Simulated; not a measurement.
# Magnetic state of MnS (Browneite) in F-43m, not its usual structure from several starts

Does MnS (Browneite) in F-43m, not its usual structure prefer parallel or opposed moments?

Method: PBE with U = 4 eV on Mn d; plane-wave spin-polarised DFT, collinear, PAW, self-consistent single point; PAW set soft_1.

### 1. Set-up

The structure is cubic, space group F-43m (No. 216). The conventional cell has a = 5.600 Å, b = 5.600 Å, c = 5.600 Å, α = 90.00°, β = 90.00°, γ = 90.00°. Nearest to Mn lie 4 S at 2.42 Å. S has 4 Mn at 2.42 Å nearest. Farther neighbours and most contacts between anions are not listed.

### 2. Start 1: ferro +

The first start has every moment pointing the same way.

input.yaml

```yaml
crystal:
  lattice:
    - [0.0, 2.8, 2.8]
    - [2.8, 0.0, 2.8]
    - [2.8, 2.8, 0.0]
  atoms:
    - { symbol: Mn, position: [0.0, 0.0, 0.0], spin: 4.5 }
    - { symbol: S, position: [0.25, 0.25, 0.25] }
magnetization:
  spin_polarized: true
kpoints:
  mp_grid: { grid: [8, 8, 8] }
hamiltonian:
  xc: pbe
  hubbard:
    sites: [{ species: Mn, l: d, u_eff: 4.0 }]
    projectors: ortho-atomic
  pseudopotentials: { kind: paw, paw: { folder: soft_1 } }
scf:
  occupations: { method: fermi_dirac, width: 0.05 }
checkpoint:
  write: ground.run
  compress: false
  write_wavefunctions: false
  write_every: 100000
```

Started as:

```console
$ dft run input.yaml --threads 4 --pin off --max-ram 8192MiB --backend cpu --events-out ev --progress --plain --runs-dir out
```

Numbers of over 12 decimals in the logs are rounded to 6 here.

The log of the run:

```text
Engine: dft, x86_64-unknown-linux-gnu
Pseudopotentials: kind: paw
Pseudopotential: Mn, paw, valence charge 15, recommended cutoff 420 eV (normal), soft_1/Mn.paw
Pseudopotential: S, paw, valence charge 6, recommended cutoff 420 eV (normal), soft_1/S.paw
Functional definition: PBE
  parameter kappa = 0.804
  parameter beta = 0.066725
  exchange = pbe_x(kappa = kappa, mu = beta*pi^2/3)
  correlation = pbe_c(beta = beta)
Crystal: 2 atoms, lattice volume = 43.904 Å³
Basis set: ecut = 420 eV, 869 PW (Γ)
Bands: 17, of which v1, the nominal top of the filled ones, is band 11 counted from 1 (10 counted from 0)
Symmetry: 24 space group operations
Space group: F-43m (ITA 216), of the structure as read, at distance tolerance 3.5e-5 Å
Magnetic group: BNS 216.74 (UNI 1576), of the structure as read, at distance tolerance 3.5e-5 Å
k-points: 29 of 512 (time reversal used)
Non-local potential: Mn, projectors of the file, l = 0: 3, l = 1: 2, l = 2: 3, l = 3: 1
Non-local potential: S, projectors of the file, l = 0: 2, l = 1: 2, l = 2: 1
PAW form: soft (Blöchl's): semilocal exchange-correlation on the pseudo side does not see the compensation charge
PAW one-centre angular grid: Mn, 590 points (default); XC on 64 Gauss nodes
PAW one-centre angular grid: S, 110 points (default); XC on 64 Gauss nodes
Initial density: superposition of atomic densities (chi_scale 0.1, normalization cell, long waves kept (reshape's long-wave potential 0.00 eV rms))
Starting moments: Σ|m| = 4.5 μB on 1 of 2 sites
Initial wavefunctions: pseudopotential atomic-orbital guess
Functional: x = pbe(κ = 0.804, μ = 0.219515), c = pbe(β = 0.066725)
SCF iter   1: F=—  HF=-4801.229611 eV  |F-HF|=—  |Δ(HF+E_count)|=         —  Δρ=5.41e-2 (↑5.41e-2 ↓2.88e-2)  dr2=2.16e0  dr2_m=1.85e-1  M=5.000 μB ∫|m|=5.000 μB  β_m=1.00  ethr=3.10e-3  ⟨swp⟩=6.0  Hψ=5570  notcnv=0
preconditioner: auto → none  [insulator: Δε(μ)=0.869 eV  Ē_g=10.502 eV  σ=0.050 eV  W_gap=1.00  n_scr=14 (ndim 8)  ℏωp=20.2 eV  f_vac=0.000  D(μ)=0.00/eV (n_scr^D=0)  ε∞_Penn≈4.7]
SCF iter   2: F=—  HF=-4800.976318 eV  |F-HF|=—  |Δ(HF+E_count)|=   2.53e-1  Δρ=1.11e-2 (↑1.01e-2 ↓1.11e-2)  dr2=1.92e-1  dr2_m=7.41e-3  M=5.000 μB ∫|m|=5.000 μB  β_m=1.00  ethr=3.10e-3  ⟨swp⟩=2.6  Hψ=2311  notcnv=0  defer=61
SCF iter   3: F=—  HF=-4801.054820 eV  |F-HF|=—  |Δ(HF+E_count)|=   7.85e-2  Δρ=5.88e-3 (↑5.88e-3 ↓5.61e-3)  dr2=4.82e-2  dr2_m=5.82e-4  M=5.000 μB ∫|m|=5.000 μB  β_m=1.00  ethr=9.15e-4  ⟨swp⟩=2.5  Hψ=1588  notcnv=0  defer=61
SCF iter   4: F=—  HF=-4801.100413 eV  |F-HF|=—  |Δ(HF+E_count)|=   4.56e-2  Δρ=2.61e-3 (↑2.61e-3 ↓2.10e-3)  dr2=5.47e-3  dr2_m=1.50e-4  M=5.000 μB ∫|m|=5.000 μB  β_m=0.30  ethr=2.29e-4  ⟨swp⟩=2.4  Hψ=1653  notcnv=0  defer=61
Mixer restart at iter 4: flushing history
spin-set hold released at iteration 4 (site moments contracting): the magnetisation degrees of freedom join the quasi-Newton model from the next iteration; the mixer history was flushed
SCF iter   5: F=—  HF=-4801.122859 eV  |F-HF|=—  |Δ(HF+E_count)|=   2.24e-2  Δρ=1.75e-3 (↑1.75e-3 ↓1.38e-3)  dr2=2.26e-3  dr2_m=1.04e-4  M=5.000 μB ∫|m|=5.000 μB  β_m=0.64  ethr=2.61e-5  ⟨swp⟩=1.9  Hψ=1280  notcnv=0  defer=61
SCF iter   6: F=—  HF=-4801.145674 eV  |F-HF|=—  |Δ(HF+E_count)|=   2.28e-2  Δρ=4.68e-4 (↑4.68e-4 ↓4.07e-4)  dr2=4.31e-4  dr2_m=7.87e-6  M=5.000 μB ∫|m|=5.000 μB  β_m=0.55  ethr=1.08e-5  ⟨swp⟩=2.0  Hψ=1751  notcnv=0  defer=61
SCF iter   7: F=—  HF=-4801.145558 eV  |F-HF|=—  |Δ(HF+E_count)|=   1.16e-4  Δρ=2.84e-4 (↑2.84e-4 ↓1.27e-4)  dr2=3.59e-5  dr2_m=9.78e-6  M=5.000 μB ∫|m|=5.000 μB  β_m=0.49  ethr=2.05e-6  ⟨swp⟩=2.1  Hψ=1281  notcnv=0  defer=61
SCF iter   8: F=—  HF=-4801.145552 eV  |F-HF|=—  |Δ(HF+E_count)|=   6.01e-6  Δρ=9.11e-5 (↑9.11e-5 ↓7.12e-5)  dr2=8.13e-7  dr2_m=2.38e-6  M=5.000 μB ∫|m|=5.000 μB  β_m=0.66  ethr=1.71e-7  ⟨swp⟩=2.0  Hψ=1446  notcnv=0  defer=61
SCF iter   9: F=—  HF=-4801.145554 eV  |F-HF|=—  |Δ(HF+E_count)|=   2.41e-6  Δρ=3.11e-5 (↑3.11e-5 ↓1.40e-5)  dr2=1.65e-7  dr2_m=1.74e-7  M=5.000 μB ∫|m|=5.000 μB  β_m=0.71  ethr=4.76e-10  ⟨swp⟩=3.5  Hψ=2548  notcnv=0
SCF iter  10: F=-4801.145554 eV  HF=-4801.145554 eV  |F-HF|=7.09e-9  |Δ(HF+E_count)|=   1.25e-7  Δρ=4.08e-6 (↑4.08e-6 ↓3.59e-6)  dr2=1.11e-9  dr2_m=5.55e-9  M=5.000 μB ∫|m|=5.000 μB  ethr=4.76e-10  ⟨swp⟩=3.0  Hψ=2121  notcnv=0
SCF 1 converged in 10 iterations: F = -4801.145554 eV  dr2 = 1.11e-9
  greatest PAW one-centre occupation: 1.000 electrons in one spin orbital (limit 2), on the Mn atom at site 0 (counted from 0), in its partial waves of l = 1
SCF converged after 10 iterations
Magnetization: 5.0000 μB (13.0000 up, 8.0000 down)
Absolute magnetization: 5.0000 μB (∫|ρ↑−ρ↓|, with the PAW one-centre terms)
Spin contamination: 0.0135 ħ² per cell (⟨S²⟩ above its minimum at these occupations)
Per-site moments (μB) at R_I (Å): [(4.351437, 1.000259), (0.050751, 1.000259)]
Free energy (F): -4801.145554 eV
Harris-Foulkes:  -4801.145554 eV  (|F-HF|=7.09e-9)
Internal energy: -4801.145554 eV  (E = F + TS)
E sigma→0 (E₀):  -4801.145554 eV
Entropy (-TS):   -0.000000 eV (-0.000 meV/atom)
Fermi energy:    7.819400 eV
--- Per-component energies (eV) ---
  E_band       = -369.612549
  E_kinetic    = 418.198474
  E_local      = -3025.071317  (includes V_loc(G=0)·N_el)
  E_nonlocal   = 499.715255
  E_hartree    = 1164.892271
  E_xc         = -195.828242
  E_vxc        = -219.126802  (∫ρ·V_xc dr)
  E_hubbard    = 0.565109  (on-site DFT+U / exact-exchange correction)
  E_vhub       = -9.359724  (the Hubbard potential's part of the band-sum identity)
  E_paw        = -1939.520044  (= ΣΔE_a)
  E_vpaw       = -363.754603  (= ΣTr[D̂ρ^β])
  E_aug_tail   = 0.000104  (compensation charges beyond the density's cutoff)
  E_ewald      = -1724.097164
  E_smearing   = -0.000000  (= −TS)
  E_closure    = -0.000000  (closes the sum)
  Σ components = -4801.145554   (vs F -4801.145554, Δ=0.00e0)
Occupation matrices written to <dir>
```

It took 5.4 s on 4 threads of Intel Xeon Platinum 8259CL at 2.50GHz (Skylake/Cascade Lake), shared host; peak memory 0.37 GiB; 8.6 s of CPU time.

The column dr2 measures how far the density is from self-consistency, as an energy; F and HF (Harris–Foulkes) agree once it is small.

Site moment by atom:

```csv
atom,site moment (μB)
Mn1,4.35
S2,0.05
```

The run ends ferromagnetic, with moments up to 4.35 μB.

### 3. Run 2 (antiferro q=(0,1/2,1/2) +−)

Wavevectors q are in fractions of the reciprocal vectors of the first cell as typed.

Now an order with opposed moments, at the same cutoff and smearing.

To compare like with like, the orbital state of the lowest run so far is carried over.

This order needs a doubled cell of 4 atoms.

input.yaml

```yaml
crystal:
  lattice:
    - [0.0, 2.8, 2.8]
    - [5.6, 0.0, 5.6]
    - [5.6, 2.8, 2.8]
  atoms:
    - { symbol: Mn, position: [0.0, 0.0, 0.0], spin: 4.5 }
    - { symbol: Mn, position: [0.0, 0.5, 0.0], spin: -4.5 }
    - { symbol: S, position: [0.25, 0.0, 0.25] }
    - { symbol: S, position: [0.25, 0.5, 0.25] }
magnetization:
  spin_polarized: true
kpoints:
  mp_grid: { grid: [8, 4, 8] }
hamiltonian:
  xc: pbe
  hubbard:
    occupation_matrices:
      a0_more:
        matrix:
          - [0.9963, 0.0, 0.0, 0.0, 0.0]
          - [0.0, 0.9932, 0.0, 0.0, 0.0]
          - [0.0, 0.0, 0.9932, 0.0, 0.0]
          - [0.0, 0.0, 0.0, 0.9963, 0.0]
          - [0.0, 0.0, 0.0, 0.0, 0.9932]
      a0_less:
        matrix:
          - [0.0243, 0.0, 0.0, 0.0, 0.0]
          - [0.0, 0.0748, 0.0, 0.0, 0.0]
          - [0.0, 0.0, 0.0748, 0.0, 0.0]
          - [0.0, 0.0, 0.0, 0.0243, 0.0]
          - [0.0, 0.0, 0.0, 0.0, 0.0748]
    sites:
      - { site: 0, l: d, u_eff: 4.0, starting_ns: [{ spin: up, occupation_matrix: a0_more }, { spin: down, occupation_matrix: a0_less }] }
      - { site: 1, l: d, u_eff: 4.0, starting_ns: [{ spin: up, occupation_matrix: a0_less }, { spin: down, occupation_matrix: a0_more }] }
    projectors: ortho-atomic
  pseudopotentials: { kind: paw, paw: { folder: soft_1 } }
scf:
  occupations: { method: fermi_dirac, width: 0.05 }
  lower_state_search: "off"
checkpoint:
  write: ground.run
  compress: false
  write_wavefunctions: false
  write_every: 100000
```

The log of the run:

```text
[...]
Crystal: 4 atoms, lattice volume = 87.808 Å³
Basis set: ecut = 420 eV, 1715 PW (Γ)
Bands: 31, of which v1, the nominal top of the filled ones, is band 21 counted from 1 (20 counted from 0)
Symmetry: 8 space group operations
[...]
k-points: 39 of 256 (time reversal used)
[...]
Starting moments: Σ|m| = 9 μB on 2 of 4 sites
Starting magnetic order: antiferromagnet; a translation exchanges its spin sublattices: spin-degenerate at every k-point
[...]
SCF iter   1: F=—  HF=-9602.837591 eV  |F-HF|=—  |Δ(HF+E_count)|=         —  Δρ=4.36e-2 (↑4.36e-2 ↓4.36e-2)  dr2=5.03e0  dr2_m=2.33e-1  M=0.000 μB ∫|m|=9.239 μB  β_m=1.00  ethr=3.10e-3  ⟨swp⟩=6.6  Hψ=5520  notcnv=0  defer=4
[...]
spin=Collinear: Resta preconditioning applied to the charge; magnetization (m = ρ↑ − ρ↓) channel mixes plain (no charge-response kernel on spin).
SCF iter   2: F=—  HF=-9602.468967 eV  |F-HF|=—  |Δ(HF+E_count)|=   3.69e-1  Δρ=1.76e-2 (↑1.76e-2 ↓1.76e-2)  dr2=9.78e-1  dr2_m=5.06e-2  M=0.000 μB ∫|m|=9.497 μB  β_m=1.00  ethr=3.10e-3  ⟨swp⟩=3.0  Hψ=2742  notcnv=0  defer=117
[...]
SCF iter  13: F=-9602.500134 eV  HF=-9602.500134 eV  |F-HF|=1.67e-9  |Δ(HF+E_count)|=   3.52e-7  Δρ=2.21e-6 (↑2.21e-6 ↓2.21e-6)  dr2=1.26e-8  dr2_m=5.72e-10  M=0.000 μB ∫|m|=9.644 μB  ethr=2.38e-10  ⟨swp⟩=2.6  Hψ=2224  notcnv=0
SCF 1 converged in 13 iterations: F = -9602.500134 eV  dr2 = 1.26e-8
[...]
SCF converged after 13 iterations
Magnetization: 0.0000 μB (21.0000 up, 21.0000 down)
Absolute magnetization: 9.6437 μB (∫|ρ↑−ρ↓|, with the PAW one-centre terms)
[...]
Per-site moments (μB) at R_I (Å): [(4.279097, 1.000259), (-4.279097, 1.000259), (-4.265756538845285e-16, 1.000259), (1.4045483126014067e-16, 1.000259)]
Free energy (F): -9602.500134 eV
[...]
Internal energy: -9602.500134 eV  (E = F + TS)
E sigma→0 (E₀):  -9602.500134 eV
Fermi energy:    7.500527 eV
[...]
--- Specified on-site occupations, and those of the state reported ---
  electrons in the specified blocks: 10.4904 specified, 10.5724 found
  site 0 (l=d) ↓: largest change of an orbital's occupation 0.0171; electrons 0.2730 specified, 0.3231 found; spectral distance 0.0242
  site 1 (l=d) ↑: largest change of an orbital's occupation 0.0171; electrons 0.2730 specified, 0.3231 found; spectral distance 0.0242
[...]
Occupation matrices written to <dir>
```

Wall time 3.4 s (4 threads); peak memory 0.51 GiB; 12 s of CPU time.

Site moment by atom:

```csv
atom,site moment (μB)
Mn1,4.28
Mn2,-4.28
S3,0.00
S4,0.00
```

The run ends antiferromagnetic, with moments up to 4.28 μB, 52.3 meV an atom below the first run in free energy.

### 4. Order 3, typed as antiferro q=(0,0,1/2) +−

A self-consistent run from these starting moments shows which magnetic state they lead to.

To compare like with like, the orbital state of the lowest run so far is carried over.

This order needs a doubled cell of 4 atoms.

This run holds the same structure in another cell (b 7.920 → 3.960 Å, c 6.859 → 7.920 Å, α 30.0 → 60.0°, β 54.7 → 60.0°).

input.yaml

```yaml
crystal:
  lattice:
    - [0.0, 2.8, 2.8]
    - [2.8, 0.0, 2.8]
    - [5.6, 5.6, 0.0]
  atoms:
    - { symbol: Mn, position: [0.0, 0.0, 0.0], spin: 4.5 }
    - { symbol: Mn, position: [0.0, 0.0, 0.5], spin: -4.5 }
    - { symbol: S, position: [0.25, 0.25, 0.125] }
    - { symbol: S, position: [0.25, 0.25, 0.625] }
magnetization:
  spin_polarized: true
kpoints:
  mp_grid: { grid: [8, 8, 4] }
hamiltonian:
  xc: pbe
  hubbard:
    occupation_matrices:
      a0_more:
        matrix:
          - [0.9958, 0.0, 0.0, -0.0001, 0.0]
          - [0.0, 0.991, 0.0, 0.0, 0.0]
          - [0.0, 0.0, 0.9895, 0.0, 0.0]
          - [-0.0001, 0.0, 0.0, 0.9959, 0.0]
          - [0.0, 0.0, 0.0, 0.0, 0.991]
      a0_less:
        matrix:
          - [0.0315, 0.0, 0.0, 0.0017, 0.0]
          - [0.0, 0.085, 0.0, 0.0, 0.0]
          - [0.0, 0.0, 0.0919, 0.0, 0.0]
          - [0.0017, 0.0, 0.0, 0.0296, 0.0]
          - [0.0, 0.0, 0.0, 0.0, 0.085]
    sites:
      - { site: 0, l: d, u_eff: 4.0, starting_ns: [{ spin: up, occupation_matrix: a0_more }, { spin: down, occupation_matrix: a0_less }] }
      - { site: 1, l: d, u_eff: 4.0, starting_ns: [{ spin: up, occupation_matrix: a0_less }, { spin: down, occupation_matrix: a0_more }] }
    projectors: ortho-atomic
  pseudopotentials: { kind: paw, paw: { folder: soft_1 } }
scf:
  occupations: { method: fermi_dirac, width: 0.05 }
  lower_state_search: "off"
checkpoint:
  write: ground.run
  compress: false
  write_wavefunctions: false
  write_every: 100000
```

The log of the run:

```text
[...]
Free energy (F): -9602.452039 eV
[...]
Internal energy: -9602.452039 eV  (E = F + TS)
E sigma→0 (E₀):  -9602.452039 eV
Fermi energy:    7.741312 eV
[...]
--- Specified on-site occupations, and those of the state reported ---
  electrons in the specified blocks: 10.5724 specified, 10.5535 found
[...]
Occupation matrices written to <dir>
[key lines of the parts left out:]
SCF converged after 13 iterations
Magnetization: 0.0000 μB (21.0000 up, 21.0000 down)
```

The job ended after 9.9 s (4 threads; peak memory 0.78 GiB).

Site moment by atom:

```csv
atom,site moment (μB)
Mn1,4.30
Mn2,-4.30
S3,0.02
S4,-0.02
```

The run ends antiferromagnetic, with moments up to 4.30 μB, 40.2 meV an atom below the first run in free energy.

### 5. Start 4: ferro +

A self-consistent run from these starting moments shows which magnetic state they lead to.

The same order again, its shells started from the orbital state of the lowest run.

Edit input.yaml of step 4 so:

```diff
@@ -4,8 +4,6 @@
     - [2.8, 0.0, 2.8]
-    - [5.6, 5.6, 0.0]
+    - [2.8, 2.8, 0.0]
   atoms:
     - { symbol: Mn, position: [0.0, 0.0, 0.0], spin: 4.5 }
-    - { symbol: Mn, position: [0.0, 0.0, 0.5], spin: -4.5 }
-    - { symbol: S, position: [0.25, 0.25, 0.125] }
-    - { symbol: S, position: [0.25, 0.25, 0.625] }
+    - { symbol: S, position: [0.25, 0.25, 0.25] }
 magnetization:
@@ -13,3 +11,3 @@
 kpoints:
-  mp_grid: { grid: [8, 8, 4] }
+  mp_grid: { grid: [8, 8, 8] }
 hamiltonian:
@@ -34,3 +32,2 @@
       - { site: 0, l: d, u_eff: 4.0, starting_ns: [{ spin: up, occupation_matrix: a0_more }, { spin: down, occupation_matrix: a0_less }] }
-      - { site: 1, l: d, u_eff: 4.0, starting_ns: [{ spin: up, occupation_matrix: a0_less }, { spin: down, occupation_matrix: a0_more }] }
     projectors: ortho-atomic
```

The log of the run:

```text
[...]
Crystal: 2 atoms, lattice volume = 43.904 Å³
Basis set: ecut = 420 eV, 869 PW (Γ)
Bands: 17, of which v1, the nominal top of the filled ones, is band 11 counted from 1 (10 counted from 0)
Symmetry: 4 space group operations
k-points: 95 of 512 (time reversal used)
[...]
Starting moments: Σ|m| = 4.5 μB on 1 of 2 sites
[...]
Free energy (F): -4801.145554 eV
[...]
Internal energy: -4801.145554 eV  (E = F + TS)
E sigma→0 (E₀):  -4801.145554 eV
Entropy (-TS):   -0.000000 eV (-0.000 meV/atom)
Fermi energy:    7.819387 eV
[...]
--- Specified on-site occupations, and those of the state reported ---
  electrons in the specified blocks: 5.2862 specified, 5.2450 found
[...]
Occupation matrices written to <dir>
[key lines of the parts left out:]
SCF converged after 10 iterations
Magnetization: 5.0000 μB (13.0000 up, 8.0000 down)
```

Wall time 3.6 s (4 threads); peak memory 0.48 GiB; 13 s of CPU time.

The run ends ferromagnetic, with moments up to 4.35 μB.

It ends on the same state as the earlier run of this order.

### 6. The states side by side

Lowest of the starts tried; no proof of the ground state. Ranking, by row:

```csv
typed order,final state,order kept,energy over the lowest (meV an atom),energy (meV a magnetic atom),largest moment (μB),net moment (μB a cell),atoms
"antiferro q=(0,1/2,1/2) +-",antiferromagnetic,yes,0,0,4.279,0,4
"antiferro q=(0,0,1/2) +-",antiferromagnetic,yes,12.02,24.05,4.296,0,4
ferro +,ferromagnetic,yes,52.26,104.5,4.351,5,2
```

### 7. Against a Heisenberg model

Couplings from a run on the lowest state (constrained moments), for some of the shells:

```csv
pair,distance (Å),mean J (meV),range within the shell (meV)
Mn–Mn,3.96,-5.97,0.12
Mn–Mn,5.60,-0.0934,0.049
Mn–Mn,6.86,0.0262,0
Mn–Mn,7.92,0.00798,0.019
Mn–Mn,8.85,-9.4e-4,0
Mn–Mn,9.70,4.2e-4,0
Mn–Mn,10.48,-3.7e-4,0
```

With E = −Σ J e·e over ordered pairs, summed pair by pair out to 11.20 Å, the orders cost (meV a magnetic atom):

```csv
typed order,self-consistent,from the couplings
"antiferro q=(0,1/2,1/2) +-",0.0,0.0
"antiferro q=(0,0,1/2) +-",24.0,22.0
ferro +,104.5,94.2
```

### 8. Outcome

```yaml
lowest_state_found: antiferromagnetic (typed antiferro q=(0,1/2,1/2) +−)
largest_site_moment_in_that_state: 4.28 μB
net_moment_a_cell_in_that_state: 0 μB
next_state: antiferromagnetic, 24.0 meV a magnetic atom higher
```

In words: Of the runs that finished, the antiferromagnetic state from the start «antiferro q=(0,1/2,1/2) +−» lies lowest, with moments up to 4.28 μB, 24 meV a magnetic atom below the next, another antiferromagnetic state. The moments on Mn change by no more than 2 % between the orders, so they keep their size. A coupling run on the lowest state with moments reads a negative rotation (-2.9 meV a cell at q = (-0.50, 0.40, -0.10) of its cell, a point of a coarse mesh), so another order, collinear or not, may lie lower; for orders in the ranking the self-consistent energies outweigh this reading. The couplings rank the orders as the self-consistent runs do; the largest miss is 10.3 meV, on an order at 105 meV.

To bear in mind: Only the starts of this study were tried, which is no proof of the ground state: further patterns and wavevectors are not in the ranking. The cell is a database entry; whether it is the phase that this substance takes at low temperature was not checked, so the results belong to this structure alone. The program's own search for lower states was off in the run that this rests on. The orders may have ended in unlike orbital states under U, so the ranking may not be one of magnetic orders alone and the state may not be the lowest.

[Logs and program files are shortened in this print: banners, set-up blocks, solver, clock and traceback lines can be left out without a mark of their own.]

[Logs are printed without paths, hosts, clocks, repeated set-up lines and the standing remarks that a program may print on its own settings, such as how far it seeks lower states.]

[Hosts, paths, dates, database ids (printed as entryN), source tags and the programs' standing remarks are cut or masked in the printed files.]

[Where a cell is said to come from a database of computed structures, the database is the Materials Project.]
